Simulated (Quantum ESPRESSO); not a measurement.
Below: the vibrational modes at Γ of AlN, space group F-43m.

Method: DFT LDA, scalar-relativistic, plane waves, JTH PAW pseudopotentials (Quantum ESPRESSO 7.5). Run with cutoff 60 Ry, 8×8×8 k-mesh, fixed occupations, acoustic sum rule “simple”.

Unit eigenvectors of the mass-weighted matrix after the sum rule; no LO-TO term. The modes at Γ (shares of kinetic energy by element, %):

```csv
mode,frequency (cm⁻¹),symmetry,Al %,N %
1,0.0,acoustic,66,34
2,0.0,acoustic,66,34
3,0.0,acoustic,66,34
4,668.4,T2,34,66
5,668.4,T2,34,66
6,668.4,T2,34,66
```

Displacements in mode 5 (668.4 cm⁻¹), the largest set to 1:
```
Al1  0.00  0.00 -0.52
N2   0.00  0.00  1.00
```

Question: Describe the result.

The highest mode in this list at Γ, 668.4 cm⁻¹, has its largest share on N (66 % of the kinetic energy). 2 atoms give 6 modes, of which three are translations at zero and 3 are optical. In the optical mode the centre of mass rests, so N takes the share M(Al)/(M(N) + M(Al)) = 66 % of the kinetic energy.

Measured cost of this study's runs, whether or not they are used above (LDA, AlN, 2 atoms, k-mesh 8×8×8, cutoff 60 Ry), on shared hosts:

| program | run | hardware | wall time |
| --- | --- | --- | --- |
| Quantum ESPRESSO's pw.x | SCF | 4 MPI ranks of Arm Neoverse V1 | 2.5 s |
| Quantum ESPRESSO's ph.x | phonons by linear response | 4 MPI ranks of Arm Neoverse V1 | 21 s |
| Quantum ESPRESSO's dynmat.x | zone-centre modes, IR and Raman | 1 thread of Arm Neoverse V1 | 0.45 s |

Each time is that of one step. Some steps read the files of earlier runs, which need not all be listed here.

[Host names and launcher messages were left out of these logs when they were recorded.]

[Logs are printed without paths, hosts, clocks, repeated set-up lines and the standing remarks that a program may print on its own settings, such as how far it seeks lower states.]

[Hosts, paths, dates, database ids (printed as entryN), source tags and the programs' standing remarks are cut or masked in the printed files.]
